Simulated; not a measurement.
**Second-order optical response of AlAs**

How strongly does AlAs double the frequency of light?

Calculated with an electronic-structure code; DFT, PBE, plane-wave PAW, default files, scalar-relativistic, independent-particle optical response without local fields.

Report form: the programs' logs are mostly left out.

## (1) The structure

Symmetry: F-43m, No. 216, cubic system. The conventional cell has a = 5.661 Å, b = 5.661 Å, c = 5.661 Å, α = 90.00°, β = 90.00°, γ = 90.00°. As has 4 Al at 2.45 Å nearest. Al has 4 As at 2.45 Å nearest. Farther neighbours are not listed.

## (2) Ground state and bands

First the ground state: is it a metal or has it a gap?

This step: DFT, PBE, plane-wave PAW, default files, scalar-relativistic, ground state.

The input, input.yaml:

```yaml
crystal:
  lattice:
    - [0.0, 2.8304, 2.8304]
    - [2.8304, 0.0, 2.8304]
    - [2.8304, 2.8304, 0.0]
  atoms:
    - { symbol: As, position: [0.75, 0.75, 0.75] }
    - { symbol: Al, position: [0.0, 0.0, 0.0] }
kpoints:
  mp_grid: { grid: [7, 7, 7] }
  band_path:
    path:
      - [[0.0, 0.0, 0.0], [0.5, 0.0, 0.5], [0.5, 0.25, 0.75], [0.375, 0.375, 0.75], [0.0, 0.0, 0.0], [0.5, 0.5, 0.5], [0.625, 0.25, 0.625], [0.5, 0.25, 0.75], [0.5, 0.5, 0.5], [0.375, 0.375, 0.75]]
      - [[0.625, 0.25, 0.625], [0.5, 0.0, 0.5]]
    npoints: 7
scf:
  occupations: { method: fermi_dirac, width: 0.05 }
  n_extra_bands: 6
hamiltonian:
  xc: pbe
  pseudopotentials: { kind: paw }
output:
  forces: true
  stress: true
  populations: true
  write_bands: true
  write_density: true
  write_potential: true
  elf: true
  volumetric_format: npy
```

The run is started by

```sh
> dft run input.yaml --threads 4 --pin off --max-ram 8192MiB --backend cpu --events-out ev --progress --plain --runs-dir out
```

The job ended after 1.2 s (4 threads of Arm Neoverse V1, shared host; peak memory 0.31 GiB; 4.2 s of CPU time).

This step gave:

| Property | Result |
| --- | --- |
| free energy | -5394.5989 eV |
| Fermi energy | 7.131 eV |
| gap by band count | 1.554 eV |
| electrons | 18 |
| symmetry operations | 24 |
| pressure | 2.589 GPa |
| volume | 45.35 Å³ |
| gap on the path | 1.444 eV |
| least direct gap on the path | 2.054 eV |

There is a gap, 1.44 eV on the path. The cell is left with a pressure of 2.6 GPa, as it stands unrelaxed at this level.

## (3) Spectrum

The spectrum is a sum over vertical transitions between filled and empty bands at the fixed density, so many empty bands are needed.

This step: DFT, PBE, plane-wave PAW, default files, scalar-relativistic, independent-particle optical response without local fields.

input.yaml, the sections that differ from step 2:

```yaml
kpoints:
  mp_grid: { grid: [7, 7, 7] }
scf:
  occupations: { method: fixed }
output:
  optics:
    e_range: [0, 20]
    de: 0.05
    sigma: 0.1
    nscf_kmesh: { grid: [10, 10, 10] }
    bands: { spectra_wanted_up_to: 20 }
# crystal, hamiltonian: as in step 2
```

The job ended after 9.1 s (4 threads; peak memory 0.61 GiB).

Read-outs, printed or worked out from the files:

* electronic dielectric constant ε∞, mean over x, y and z (by symmetry where fewer were run): 9.870
* absorption onset, first axis (α over 10⁴ cm⁻¹, or the direct gap if that lies higher): 2.126 eV
* main peak of Im epsilon, first axis: 4.248 eV
* centre of weight of the strongest loss peak in the window: 16.23 eV
* photocurrent from vertical transitions in a film 500 nm thick on a perfect mirror (two passes), AM1.5G, no front reflection, all carriers collected: 11.77 mA/cm²
* least direct gap on the mesh: 2.054 eV
* bands summed: 31
* spectra valid up to: 27.13 eV
* program's estimate of the k-sum error in Im epsilon: 0.17 %
* electrons in the f-sum: 8.523

The Im ε, any direction has structure finer than the step of the table below, so its rows give means over 1 eV, whole bins alone (the curve runs from 0 to 20 eV). Peaks (eV: height): 4.2: 43.4.

The Im ε, any direction by photon energy; means over each step:

| photon energy (eV) | Im ε, any direction |
| --- | --- |
| 1 | 0 |
| 2 | 0.284 |
| 3 | 6.40 |
| 4 | 24.2 |
| 5 | 14.3 |
| 6 | 8.50 |
| 7 | 4.34 |
| 8 | 2.78 |
| 9 | 1.73 |
| 10 | 1.13 |
| 11 | 0.653 |
| 12 | 0.449 |
| 13 | 0.340 |
| 14 | 0.302 |
| 15 | 0.293 |
| 16 | 0.208 |
| 17 | 0.166 |
| 18 | 0.177 |
| 19 | 0.124 |

## (4) Second-order susceptibility

The static χ(2) follows from first-order wave functions by the 2n+1 theorem, local fields included.

This step: DFT, PBE, plane-wave PAW, default files, scalar-relativistic, static second-order response by perturbation theory.

input.yaml, the sections that differ from step 3:

```yaml
dielectric:
  raman: true
# crystal, kpoints, scf, hamiltonian: as in step 3
# output: removed
```

It took 53 s on 4 threads; peak memory 0.68 GiB; 3.4 min of CPU time.

Read-outs, printed or worked out from the files:

| Quantity | Value |
| --- | --- |
| largest chi(2) component at low energy | 70.90 pm/V |

Static second-order susceptibility; symmetry ties some of these components together. Chi2, by row:

| component | χ(2) (pm/V) | d (pm/V) |
| --- | --- | --- |
| xyz | -70.9 | -35.45 |

## (5) What came out

```yaml
gap_on_the_path: 1.44 eV
least_direct_gap_on_the_path: 2.05 eV
electronic_dielectric_constant_eps_infinity_mean_over_x_y_and_z_by_symmetry_where_fewer_were_run_independent_particles: 9.87
absorption_onset_first_axis_alpha_over_1e4_cm_minus1_or_the_direct_gap_if_that_lies_higher: 2.13 eV
main_peak_of_im_epsilon_first_axis: 4.25 eV
centre_of_weight_of_the_strongest_loss_peak_in_the_window_first_axis: 16.2 eV
photocurrent_from_vertical_transitions_in_a_film_500_nm_thick_on_a_perfect_mirror_two_passes_am1p5g_no_front_reflection_all_carriers_collected: 11.8 mA/cm²
largest_chi_2_component_at_low_energy_second_order_susceptibility: 70.9 pm/V
```

In words: The largest component at low energy is 70.9 pm/V. In the base spectrum excitons and phonon-assisted transitions are missing, and so are local fields; PBE gaps are as a rule too small, which pulls the onset down and ε∞ up. In the base run ε includes the program's bounded estimate of what the bands above those summed add.

[Logs are printed without paths, hosts, clocks, repeated set-up lines and the standing remarks that a program may print on its own settings, such as how far it seeks lower states.]

[Hosts, paths, dates, database ids (printed as entryN), source tags and the programs' standing remarks are cut or masked in the printed files.]
